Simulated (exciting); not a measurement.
Consider SiO2, space group Pbcn.

```cif
data_structure
_symmetry_space_group_name_H-M 'P 1'
_symmetry_Int_Tables_number 1
_cell_length_a 4.0970
_cell_length_b 5.0462
_cell_length_c 4.4946
_cell_angle_alpha 90.000
_cell_angle_beta 90.000
_cell_angle_gamma 90.000
_cell_volume 92.92
loop_
_atom_site_label
_atom_site_type_symbol
_atom_site_fract_x
_atom_site_fract_y
_atom_site_fract_z
_atom_site_occupancy
Si1 Si 0.50000 0.65220 0.25000 1
Si2 Si 0.00000 0.84780 0.75000 1
Si3 Si 0.50000 0.34780 0.75000 1
Si4 Si 0.00000 0.15220 0.25000 1
O5 O 0.73360 0.37550 0.41860 1
O6 O 0.76640 0.12450 0.91860 1
O7 O 0.23360 0.12450 0.58140 1
O8 O 0.26640 0.37550 0.08140 1
O9 O 0.26640 0.62450 0.58140 1
O10 O 0.23360 0.87550 0.08140 1
O11 O 0.76640 0.87550 0.41860 1
O12 O 0.73360 0.62450 0.91860 1
```

Absorber: atom 5, with nearest neighbours 1 Si at 1.74 Å, 1 Si at 1.78 Å and 1 Si at 1.85 Å (site symmetry 1). Method: exciting, all-electron LAPW+lo, LDA, exchange and screened direct term (singlet BSE), 4×3×3 shifted k points, 32 conduction bands, |G+q| up to 3 bohr⁻¹, full RPA screening with nempty = 61, Lorentzian half width 0.45 eV.

**Question.** Predict the O K near-edge structure at this level.

Bound core exciton? Undecided on this mesh: the first bright state (over 5 % of the brightest) lies at -0.38 eV from the Kohn–Sham onset and at -0.92 eV from the lowest bare transition of its own mesh; weaker or dark states reach down to -0.94 eV. Maxima (height): -0.2 eV (1.00), 3.4 eV (0.80) and 4.7 eV (0.85).

Energy from the Kohn–Sham onset, core level to the lowest empty state found on the meshes used; Im ε in relative units:

| E (eV) | Im ε |
| --- | --- |
| -4.5 | 0.02 |
| -4.0 | 0.03 |
| -3.5 | 0.03 |
| -3.0 | 0.05 |
| -2.5 | 0.06 |
| -2.0 | 0.09 |
| -1.5 | 0.16 |
| -1.0 | 0.33 |
| -0.5 | 0.81 |
| 0.0 | 0.96 |
| 0.5 | 0.62 |
| 1.0 | 0.50 |
| 1.5 | 0.46 |
| 2.0 | 0.48 |
| 2.5 | 0.55 |
| 3.0 | 0.73 |
| 3.5 | 0.80 |
| 4.0 | 0.73 |
| 4.5 | 0.82 |
| 5.0 | 0.84 |
| 5.5 | 0.75 |
| 6.0 | 0.67 |
| 6.5 | 0.59 |
| 7.0 | 0.49 |
| 7.5 | 0.39 |
| 8.0 | 0.31 |
| 8.5 | 0.23 |
| 9.0 | 0.17 |
| 9.5 | 0.12 |
| 10.0 | 0.10 |
| 10.5 | 0.10 |
| 11.0 | 0.12 |

Binding energies aren't converged on 36 k points, and fine structure above the first lines is partly noise of the mesh. Exchange and the short-range direct term aren't converged in the kernel cutoff. The zero comes from the unshifted 4×3×4 ground-state mesh; it is exact only where the band minimum lies on that mesh. The Kohn–Sham onset, 506 eV, is no photon energy: the scale needs a rigid shift. No quasiparticle correction widens the gap or stretches the bands. Vibrations and energy-dependent lifetimes are left out. The structure is a published determination, not relaxed.

Measured cost of this study's runs, whether or not they are used above (exciting, LDA, LAPW, SiO2, 12 atoms), all on 2 MPI ranks of Arm Neoverse V1, shared host:

| run | k-mesh | empty bands | runs | wall time |
| --- | --- | --- | --- | --- |
| SCF | 4×3×4 | – | 2 | 9.4 to 10 min each |
| core-level BSE | 4×3×3 | 32 | 1 | 34 min |

Each time is that of one step. Some steps read the files of earlier runs, which need not all be listed here.

[Banner, clock and machine lines of the logs are left out without a mark of their own.]

[Logs are printed without paths, hosts, clocks, repeated set-up lines and the standing remarks that a program may print on its own settings, such as how far it seeks lower states.]

[Hosts, paths, dates, database ids (printed as entryN), source tags and the programs' standing remarks are cut or masked in the printed files.]
